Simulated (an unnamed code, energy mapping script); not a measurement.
# Spin model of EuS from collinear orders

Wanted: the magnetic order of EuS, its couplings and an estimate of its ordering temperature, by PBE+U (6 eV).

Main program and level: unnamed code; PBE with U = 6 eV on Eu f, ortho-atomic projectors; plane waves, U on orthogonalised atomic orbitals unless named otherwise, collinear spin, no spin–orbit coupling.

**What experiment says.**

“Crystal-field mediated electronic transitions of EuS up to 35 GPa” (2022, pmc:8786971) quotes from earlier work for EuS, NaCl-type (B1) (quoted from earlier work): ordering temperature (Curie temperature) 16.2 K [Literature value quoted in the introduction; the same 16.2 K is also printed for EuSe and …].

The database entry behind the starting cell differs from later determinations by our own check (0.1 to 0.3 % short, probably kX units), so it need not match the best structure at ambient conditions.

**1. The structure**

The structure is cubic, space group Fm-3m (No. 225). The conventional cell has a = 5.957 Å, b = 5.957 Å, c = 5.957 Å, α = 90.00°, β = 90.00°, γ = 90.00°. Nearest to Eu lie 6 S at 2.98 Å. Nearest to S lie 6 Eu at 2.98 Å. Farther neighbours and most contacts between anions are not listed.

A Hubbard U penalises fractional filling of the shell. It raises the cost of virtual hops to the neighbours, so couplings that rest on such hops usually weaken.

**2. A first run with parallel moments**

One run in the crystal's own cell, under PBE with U = 5.4 eV on Eu f, ortho-atomic projectors, shows which elements keep a moment. Transition or f elements with 0.3 μB or more enter the spin model; moments induced on other atoms do not.

input.yaml

```yaml
crystal:
  lattice:
    - [0.0, 2.9785, 2.9785]
    - [2.9785, 0.0, 2.9785]
    - [2.9785, 2.9785, 0.0]
  atoms:
    - { symbol: Eu, position: [0.0, 0.0, 0.0], spin: 7.0 }
    - { symbol: S, position: [0.5, 0.5, 0.5] }
magnetization:
  spin_polarized: true
kpoints:
  mp_grid: { grid: [8, 8, 8] }
hamiltonian:
  xc: pbe
  hubbard:
    sites: [{ species: Eu, l: f, u_eff: 5.4 }]
    projectors: ortho-atomic
scf:
  occupations: { method: fermi_dirac, width: 0.05 }
output:
  eigenvalues: true
```

Started as:

```
dft run input.yaml --threads 4 --pin off --max-ram 8192MiB --backend cpu --events-out ev --progress --plain --runs-dir out
```

Numbers of over 12 decimals in the logs are rounded to 6 here.

What it wrote:

```text
Engine: dft, aarch64-unknown-linux-gnu
Pseudopotentials: kind: paw
Pseudopotential: Eu, paw, valence charge 17, recommended cutoff 420 eV (normal), Eu.paw
Pseudopotential: S, paw, valence charge 6, recommended cutoff 420 eV (normal), S.paw
Functional definition: PBE
  parameter kappa = 0.804
  parameter beta = 0.066725
  exchange = pbe_x(kappa = kappa, mu = beta*pi^2/3)
  correlation = pbe_c(beta = beta)
Crystal: 2 atoms, lattice volume = 52.847 Å³
Basis set: ecut = 420 eV, 1037 PW (Γ)
Bands: 22, of which v1, the nominal top of the filled ones, is band 12 counted from 1 (11 counted from 0)
Symmetry: 48 space group operations
Space group: Fm-3m (ITA 225), of the structure as read, at distance tolerance 3.8e-5 Å
Magnetic group: BNS 225.116 (UNI 1618), of the structure as read, at distance tolerance 3.8e-5 Å
k-points: 29 of 512
Non-local potential: Eu, projectors of the file, l = 0: 3, l = 1: 2, l = 2: 2, l = 3: 3
Non-local potential: S, projectors of the file, l = 0: 2, l = 1: 2, l = 2: 2
PAW form: soft (Blöchl's): semilocal exchange-correlation on the pseudo side does not see the compensation charge
PAW one-centre angular grid: Eu, 590 points (default); XC on 64 Gauss nodes
PAW one-centre angular grid: S, 110 points (default); XC on 64 Gauss nodes
Initial density: superposition of atomic densities (chi_scale 0.1, normalization cell)
Initial wavefunctions: pseudopotential atomic-orbital guess
Functional: x = pbe(κ = 0.804, μ = 0.219515), c = pbe(β = 0.066725)
SCF iter   1: F=—  HF=-9671.206637 eV  |F-HF|=—  |Δ(HF+E_count)|=         —  Δρ=5.41e-2 (↑5.41e-2 ↓3.37e-2)  dr2=1.99e0  dr2_m=5.06e-1  M=6.981 μB ∫|m|=7.056 μB  β_m=0.30  ethr=3.10e-3  ⟨swp⟩=6.0  Hψ=6397  notcnv=0  defer=5
preconditioner: auto → Kerker (q_TF=auto, 2.375 Å⁻¹)  [metal: Δε(μ)=0.162 eV  Ē_g=14.438 eV  σ=0.050 eV  W_gap=0.48  n_scr=14 (ndim 8)  ℏωp=23.4 eV  f_vac=0.000  D(μ)=0.15/eV (n_scr^D=0)]
spin=Collinear: Kerker preconditioning applied to the charge; magnetization (m = ρ↑ − ρ↓) channel mixes plain (no charge-response kernel on spin).
SCF iter   2: F=—  HF=-9671.427273 eV  |F-HF|=—  |Δ(HF+E_count)|=   2.21e-1  Δρ=3.46e-2 (↑3.46e-2 ↓2.33e-2)  dr2=9.13e-1  dr2_m=2.23e-1  M=6.995 μB ∫|m|=7.085 μB  β_m=0.50  ethr=3.10e-3  ⟨swp⟩=3.6  Hψ=2893  notcnv=0  defer=5
preconditioner: auto → none  [insulator: Δε(μ)=0.228 eV  Ē_g=14.309 eV  σ=0.050 eV  W_gap=0.64  n_scr=14 (ndim 8)  ℏωp=23.4 eV  f_vac=0.000  D(μ)=0.17/eV (n_scr^D=0)  ε∞_Penn≈3.7]
SCF iter   3: F=—  HF=-9672.363223 eV  |F-HF|=—  |Δ(HF+E_count)|=   9.36e-1  Δρ=1.37e-2 (↑1.37e-2 ↓5.56e-3)  dr2=1.20e-1  dr2_m=2.40e-2  M=7.000 μB ∫|m|=7.135 μB  β_m=0.64  ethr=3.10e-3  ⟨swp⟩=2.9  Hψ=3002  notcnv=0
[...]
iteration 1: the SCF starts in the orbital order of the open f shells that the search before it chose, by its bands or by converging an SCF in each of two, with that order's moments; no other order was found more than 0.2 meV higher (one found slightly lower counts as degenerate)
preconditioner: auto → none  [insulator: Δε(μ)=0.501 eV  Ē_g=14.050 eV  σ=0.050 eV  W_gap=0.99  n_scr=14 (ndim 8)  ℏωp=23.4 eV  f_vac=0.000  D(μ)=0.00/eV (n_scr^D=0)  ε∞_Penn≈3.8]
SCF iter   2: F=—  HF=-9672.581626 eV  |F-HF|=—  |Δ(HF+E_count)|=   5.21e-5  Δρ=4.11e-4 (↑4.11e-4 ↓1.07e-4)  dr2=1.38e-4  dr2_m=1.51e-5  M=7.000 μB ∫|m|=7.134 μB  β_m=0.30  ethr=1.72e-7  ⟨swp⟩=2.0  Hψ=2345  notcnv=0
SCF iter   3: F=—  HF=-9672.581575 eV  |F-HF|=—  |Δ(HF+E_count)|=   5.13e-5  Δρ=2.31e-5 (↑2.31e-5 ↓1.10e-5)  dr2=2.65e-7  dr2_m=5.33e-8  M=7.000 μB ∫|m|=7.134 μB  β_m=0.29  ethr=1.72e-7  ⟨swp⟩=2.0  Hψ=2329  notcnv=0
SCF iter   4: F=-9672.581575 eV  HF=-9672.581575 eV  |F-HF|=1.47e-7  |Δ(HF+E_count)|=   8.04e-8  Δρ=8.65e-6 (↑8.65e-6 ↓8.23e-6)  dr2=7.52e-8  dr2_m=1.01e-8  M=7.000 μB ∫|m|=7.134 μB  ethr=4.35e-10  ⟨swp⟩=5.0  Hψ=4639  notcnv=0
SCF 1 converged in 4 iterations: F = -9672.581575 eV  dr2 = 7.52e-8
[...]
SCF converged after 10 iterations (6 of them in the search for the orbital order of the open f shells)
Magnetization: 7.0000 μB (15.0000 up, 8.0000 down)
Absolute magnetization: 7.1340 μB (∫|ρ↑−ρ↓|, with the PAW one-centre terms)
Spin contamination: 0.0093 ħ² per cell (⟨S²⟩ above its minimum at these occupations)
Per-site moments (μB) at R_I (Å): [(6.869323, 1.22863125), (-0.063587, 1.22863125)]
Free energy (F): -9672.581575 eV
Harris-Foulkes:  -9672.581575 eV  (|F-HF|=1.47e-7)
Internal energy: -9672.581542 eV  (E = F + TS)
E sigma→0 (E₀):  -9672.581559 eV
Entropy (-TS):   -0.000034 eV (-0.017 meV/atom)
Fermi energy:    9.436217 eV
--- Per-component energies (eV) ---
  E_band       = -15.072333
  E_kinetic    = 457.922744
  E_local      = -2166.019416  (includes V_loc(G=0)·N_el)
  E_nonlocal   = 509.411092
  E_hartree    = 862.733907
  E_xc         = -274.802732
  E_vxc        = -290.949920  (∫ρ·V_xc dr)
  E_hubbard    = 0.167062  (on-site DFT+U / exact-exchange correction)
  E_vhub       = -18.463214  (the Hubbard potential's part of the band-sum identity)
  E_paw        = -6992.349517  (= ΣΔE_a)
  E_vpaw       = -232.439192  (= ΣTr[D̂ρ^β])
  E_aug_tail   = 0.000002  (compensation charges beyond the density's cutoff)
  E_ewald      = -2069.644683
  E_smearing   = -0.000034  (= −TS)
  E_closure    = 0.000000  (closes the sum)
  Σ components = -9672.581575   (vs F -9672.581575, Δ=0.00e0)
--- Band table (eV; the first three rows and the last of 58) ---
  k-point 0 ↑: bands = [... 8 lower, 8.1968, 8.3859, 8.3859, 8.3859, 9.1925, 9.1925, 9.1925, 11.3074, ... 6 higher]
  k-point 1 ↑: bands = [... 8 lower, 8.2064, 8.3617, 8.3617, 8.3867, 8.8564, 8.9528, 8.9528, 11.6059, ... 6 higher]
  k-point 2 ↑: bands = [... 8 lower, 8.2278, 8.3099, 8.3099, 8.3886, 8.5357, 8.6006, 8.6006, 11.9297, ... 6 higher]
  k-point 28 ↓: bands = [... 8 lower, 12.7682, 12.7682, 14.7925, 15.3861, 16.5738, 18.0205, 18.0205, 18.3112, ... 6 higher]
Occupation matrices written to <dir>
```

It took 2.7 s on 4 threads of Arm Neoverse V2, shared host; peak memory 0.4 GiB; 7.9 s of CPU time.

The column dr2 measures how far the density is from self-consistency, as an energy; F and HF (Harris–Foulkes) agree once it is small.

Spin moment in the sphere by atom:

```
atom  spin moment in the sphere (μB)
 Eu1                            6.87
  S2                           -0.06
```

The run ends ferromagnetic; Eu carries the moments.

**3. One set of occupation matrices for all orders**

A corrected shell can settle in several orbital fillings. One parallel run, with an occupation width a fifth wider than the orders use, therefore is to supply the occupation matrices. All orders start from them.

input.yaml, the sections that differ from step 2:

```yaml
hamiltonian:
  xc: pbe
  hubbard:
    sites: [{ species: Eu, l: f, u_eff: 6.0 }]
    projectors: ortho-atomic
scf:
  occupations: { method: fermi_dirac, width: 0.06 }
# crystal, magnetization, kpoints, output: as in step 2
```

What it wrote:

```text
[...]
Crystal: 2 atoms, lattice volume = 52.847 Å³
Basis set: ecut = 420 eV, 1037 PW (Γ)
Bands: 22, of which v1, the nominal top of the filled ones, is band 12 counted from 1 (11 counted from 0)
Symmetry: 48 space group operations
[...]
k-points: 29 of 512
[...]
SCF iter   1: F=—  HF=-9671.113800 eV  |F-HF|=—  |Δ(HF+E_count)|=         —  Δρ=5.65e-2 (↑5.65e-2 ↓3.37e-2)  dr2=2.12e0  dr2_m=5.30e-1  M=6.988 μB ∫|m|=7.066 μB  β_m=0.30  ethr=3.10e-3  ⟨swp⟩=5.9  Hψ=6479  notcnv=0  defer=6
[...]
SCF iter   4: F=-9672.563805 eV  HF=-9672.563805 eV  |F-HF|=3.18e-8  |Δ(HF+E_count)|=   2.58e-9  Δρ=1.12e-5 (↑1.12e-5 ↓8.59e-6)  dr2=2.46e-8  dr2_m=3.64e-8  M=7.000 μB ∫|m|=7.134 μB  ethr=4.35e-10  ⟨swp⟩=4.9  Hψ=4608  notcnv=0
SCF 1 converged in 4 iterations: F = -9672.563805 eV  dr2 = 2.46e-8
[...]
SCF converged after 11 iterations (7 of them in the search for the orbital order of the open f shells)
Magnetization: 7.0000 μB (15.0000 up, 8.0000 down)
Absolute magnetization: 7.1340 μB (∫|ρ↑−ρ↓|, with the PAW one-centre terms)
[...]
Per-site moments (μB) at R_I (Å): [(6.874206, 1.22863125), (-0.063713, 1.22863125)]
Free energy (F): -9672.563805 eV
[...]
Internal energy: -9672.563774 eV  (E = F + TS)
E sigma→0 (E₀):  -9672.563790 eV
Entropy (-TS):   -0.000031 eV (-0.015 meV/atom)
Fermi energy:    9.374382 eV
[...]
--- Band table (eV; the first three rows and the last of 58) ---
  k-point 0 ↑: bands = [... 8 lower, 7.9460, 8.1361, 8.1361, 8.1361, 9.0556, 9.0556, 9.0556, 11.3149, ... 6 higher]
  k-point 1 ↑: bands = [... 8 lower, 7.9566, 8.1125, 8.1125, 8.1370, 8.6822, 8.7966, 8.7966, 11.6124, ... 6 higher]
  k-point 2 ↑: bands = [... 8 lower, 7.9801, 8.0613, 8.0613, 8.1388, 8.3127, 8.3981, 8.3981, 11.9338, ... 6 higher]
  k-point 28 ↓: bands = [... 8 lower, 12.7763, 12.7763, 14.7997, 15.3983, 16.5843, 18.3058, 18.3058, 18.5647, ... 6 higher]
Occupation matrices written to <dir>
```

Elapsed: 3 s, on 4 threads; peak memory 0.4 GiB; 8.5 s of CPU time.

Read from the output:

| Property | Result |
| --- | --- |
| final state | ferromagnetic |
| electrons in the corrected shells | 6.966 e |
| largest moment | 6.874 μB |

**4. Parallel start in cell A (4 atoms)**

The parallel order is the zero of energy for this cell and mesh.

input.yaml

```yaml
crystal:
  lattice:
    - [0.0, -2.9785, -2.9785]
    - [0.0, 2.9785, -2.9785]
    - [5.957, 0.0, 0.0]
  atoms:
    - { symbol: Eu, position: [0.5, 0.5, 0.5], spin: 7.0 }
    - { symbol: Eu, position: [0.0, 0.0, 0.0], spin: 7.0 }
    - { symbol: S, position: [0.5, 0.5, 0.0] }
    - { symbol: S, position: [0.0, 0.0, 0.5] }
magnetization:
  spin_polarized: true
kpoints:
  mp_grid: { grid: [6, 6, 5] }
hamiltonian:
  xc: pbe
  hubbard:
    sites:
      - { species: Eu, l: f, u_eff: 6.0 }
      - { site: 0, l: f, u_eff: 6.0, starting_ns: [{ spin: up, occupation_matrix: eu1_major }, { spin: down, occupation_matrix: eu1_minor }] }
      - { site: 1, l: f, u_eff: 6.0, starting_ns: [{ spin: up, occupation_matrix: eu1_major }, { spin: down, occupation_matrix: eu1_minor }] }
    projectors: ortho-atomic
    occupation_matrices:
      eu1_major:
        matrix:
          - [0.992, 0.0, 0.0, 0.0, 0.0, 0.0, 0.0]
          - [0.0, 0.994, 0.0, 0.0, 0.0, 0.001, 0.0]
          - [0.0, 0.0, 0.994, 0.0, 0.0, 0.0, -0.001]
          - [0.0, 0.0, 0.0, 0.995, 0.0, 0.0, 0.0]
          - [0.0, 0.0, 0.0, 0.0, 0.995, 0.0, 0.0]
          - [0.0, 0.001, 0.0, 0.0, 0.0, 0.993, 0.0]
          - [0.0, 0.0, -0.001, 0.0, 0.0, 0.0, 0.993]
      eu1_minor:
        matrix:
          - [0.003, 0.0, 0.0, 0.0, 0.0, 0.0, 0.0]
          - [0.0, 0.002, 0.0, 0.0, 0.0, -0.001, 0.0]
          - [0.0, 0.0, 0.002, 0.0, 0.0, 0.0, 0.001]
          - [0.0, 0.0, 0.0, 0.001, 0.0, 0.0, 0.0]
          - [0.0, 0.0, 0.0, 0.0, 0.001, 0.0, 0.0]
          - [0.0, -0.001, 0.0, 0.0, 0.0, 0.002, 0.0]
          - [0.0, 0.0, 0.001, 0.0, 0.0, 0.0, 0.002]
scf:
  occupations: { method: fermi_dirac, width: 0.05 }
output:
  eigenvalues: true
  write_density: true
  write_potential: true
  elf: true
  volumetric_format: npy
```

What it wrote:

```text
Warning: crystal.symmetry: narrowed to the stabiliser of the occupation matrices — unitary ops 32 → 16; lowered by the specified shells (site 0, l: f), (site 1, l: f); largest admitted image defect 4.4e-16, smallest excluded 4.8e-4 — at a rounding scale rather than a splitting's, so precision (not physics) most likely lowered the group: (i) a fixed point transcribed at too few decimals — re-emit the block at full precision (to 7 decimals or more, rounded to nearest) from a symmetrised source (a converged report's `n_mat` / `n_mat_spinor`) (of a frozen-density pass: in the run whose state it reads); [rest of the remark cut]
[...]
Crystal: 4 atoms, lattice volume = 105.695 Å³
Basis set: ecut = 420 eV, 2071 PW (Γ)
Bands: 36, of which v1, the nominal top of the filled ones, is band 23 counted from 1 (22 counted from 0)
Symmetry: 16 space group operations
k-points: 39 of 180
[...]
Starting moments: Σ|m| = 14 μB on 2 of 4 sites
[...]
SCF iter   1: F=—  HF=-19341.571695 eV  |F-HF|=—  |Δ(HF+E_count)|=         —  Δρ=2.85e-1 (↑2.85e-1 ↓2.13e-1)  dr2=6.13e0  dr2_m=5.98e1  M=14.000 μB ∫|m|=14.546 μB  β_m=1.00  ethr=3.10e-3  ⟨swp⟩=6.0  Hψ=10885  notcnv=0
[...]
spin=Collinear: Resta preconditioning applied to the charge; magnetization (m = ρ↑ − ρ↓) channel mixes plain (no charge-response kernel on spin).
SCF iter   2: F=—  HF=-19328.200277 eV  |F-HF|=—  |Δ(HF+E_count)|=    1.34e1  Δρ=5.03e-2 (↑5.03e-2 ↓2.23e-2)  dr2=1.63e0  dr2_m=1.10e0  M=14.000 μB ∫|m|=14.360 μB  β_m=1.00  ethr=3.10e-3  ⟨swp⟩=4.2  Hψ=7833  notcnv=0  defer=231
[...]
SCF iter  11: F=—  HF=-19345.096519 eV  |F-HF|=—  |Δ(HF+E_count)|=   3.17e-2  Δρ=4.81e-4 (↑4.81e-4 ↓1.68e-4)  dr2=8.54e-5  dr2_m=1.01e-4  M=14.000 μB ∫|m|=14.268 μB  β_m=0.30  ethr=2.57e-7  ⟨swp⟩=3.3  Hψ=5916  notcnv=0  defer=243
[...]
spin-set hold released at iteration 11 (settled: charge residual and site-moment steps within their bounds): the magnetisation degrees of freedom join the quasi-Newton model from the next iteration; the mixer history was flushed
SCF iter  12: F=—  HF=-19345.111512 eV  |F-HF|=—  |Δ(HF+E_count)|=   1.50e-2  Δρ=2.58e-4 (↑2.21e-4 ↓2.58e-4)  dr2=1.17e-6  dr2_m=5.53e-5  M=14.000 μB ∫|m|=14.268 μB  β_m=0.65  ethr=1.86e-7  ⟨swp⟩=2.1  Hψ=4617  notcnv=0  defer=243
[...]
SCF iter  16: F=-19345.126869 eV  HF=-19345.126869 eV  |F-HF|=1.18e-9  |Δ(HF+E_count)|=   3.19e-7  Δρ=1.06e-6 (↑5.68e-7 ↓1.06e-6)  dr2=1.25e-9  dr2_m=3.29e-10  M=14.000 μB ∫|m|=14.267 μB  ethr=2.17e-10  ⟨swp⟩=12.2  Hψ=14725  notcnv=0
SCF 1 converged in 16 iterations: F = -19345.126869 eV  dr2 = 1.25e-9
[...]
SCF converged after 16 iterations
Magnetization: 14.0000 μB (30.0000 up, 16.0000 down)
Absolute magnetization: 14.2669 μB (∫|ρ↑−ρ↓|, with the PAW one-centre terms)
[...]
Per-site moments (μB) at R_I (Å): [(6.874219, 1.22863125), (6.874219, 1.22863125), (-0.063447, 1.22863125), (-0.063447, 1.22863125)]
Free energy (F): -19345.126869 eV
[...]
Internal energy: -19345.126842 eV  (E = F + TS)
E sigma→0 (E₀):  -19345.126856 eV
Entropy (-TS):   -0.000027 eV (-0.007 meV/atom)
Fermi energy:    9.370579 eV
[...]
--- Specified on-site occupations, and those of the state reported ---
  electrons in the specified blocks: 13.9380 specified, 13.9323 found
  site 1 (l=f) ↓: largest change of an orbital's occupation 0.0009; electrons 0.0130 specified, 0.0116 found; spectral distance 0.0010
[...]
site 0 (l=f) ↑: largest change of an orbital's occupation 0.0007; electrons 6.9560 specified, 6.9546 found; spectral distance 0.0008
[...]
--- Band table (eV; the first three rows and the last of 78) ---
  k-point 0 ↑: bands = [... 19 lower, 8.0778, 8.0778, 8.1052, 8.1369, 8.1369, 8.1371, 8.6584, 8.6584, ... 9 higher]
  k-point 1 ↑: bands = [... 19 lower, 8.0720, 8.0727, 8.0807, 8.1221, 8.1221, 8.1253, 8.6283, 8.6546, ... 9 higher]
  k-point 2 ↑: bands = [... 19 lower, 8.0683, 8.0683, 8.0887, 8.0887, 8.0957, 8.1270, 8.2742, 8.6687, ... 9 higher]
  k-point 38 ↓: bands = [... 19 lower, 13.6303, 14.7391, 14.7391, 15.4767, 15.4767, 16.5807, 16.5807, 17.5073, ... 9 higher]
Occupation matrices written to <dir>
```

Run time: 7.8 s. Hardware: 4 threads; peak memory 0.59 GiB; 28 s of CPU time.

Spin moment in the sphere by atom:

```
atom  spin moment in the sphere (μB)
 Eu1                            6.87
 Eu2                            6.87
  S3                           -0.06
  S4                           -0.06
```

The run ends ferromagnetic.

Spin density in the ac plane of the conventional cell at fractional y = 0.000, with atoms of Eu and S within 0.2 Å of it.

Ten even steps from '0' (0 e/Å³) to '9' (15 e/Å³), each cell a mean:
```
72000000000000005
10000000000000001
00000000000000000
00000000000000000
00000000000000000
00000000000000000
00000000100000000
00000002640000000
00000003961000000
00000001320000000
00000000000000000
00000000000000000
00000000000000000
00000000000000000
00000000000000000
31000000000000002
93000000000000017
```
Columns run along a (6.0 Å), rows up along c (6.0 Å), edges of the conventional cell, whose origin can differ from the input's. Atoms in or near the plane, at fractional coordinates: Eu at (0.50, 0.50), Eu at (0.00, 0.00), S at (0.00, 0.50), S at (0.50, 0.00).

ELF in the ac plane of the conventional cell at fractional y = 0.000, with atoms of Eu and S within 0.2 Å of it. It is the smooth field of the valence electrons, not physical close to the nuclei.

Ten even steps from '0' (0.05) to '9' (0.84), each cell a mean:
```
37832797249941685
88611799899940378
65201589999720146
11000234544310001
44310001110001244
99851025653003799
89971168887304999
27972387358615994
06972386038615982
58972278678514997
99961047886203899
87630002331002577
22100011221100112
32000367777510013
87401699999830268
78722798679941587
06832895028941683
```
Columns run along a (6.0 Å), rows up along c (6.0 Å), edges of the conventional cell, whose origin can differ from the input's. Atoms in or near the plane, at fractional coordinates: Eu at (0.50, 0.50), Eu at (0.00, 0.00), S at (0.00, 0.50), S at (0.50, 0.00).

(Part 1 of 3 ends here.)

[Logs and program files are shortened in this print: banners, set-up blocks, solver, clock and traceback lines can be left out without a mark of their own.]

[Logs are printed without paths, hosts, clocks, repeated set-up lines and the standing remarks that a program may print on its own settings, such as how far it seeks lower states.]

[Hosts, paths, dates, database ids (printed as entryN), source tags and the programs' standing remarks are cut or masked in the printed files.]

[Where a cell is said to come from a database of computed structures, the database is the Materials Project.]
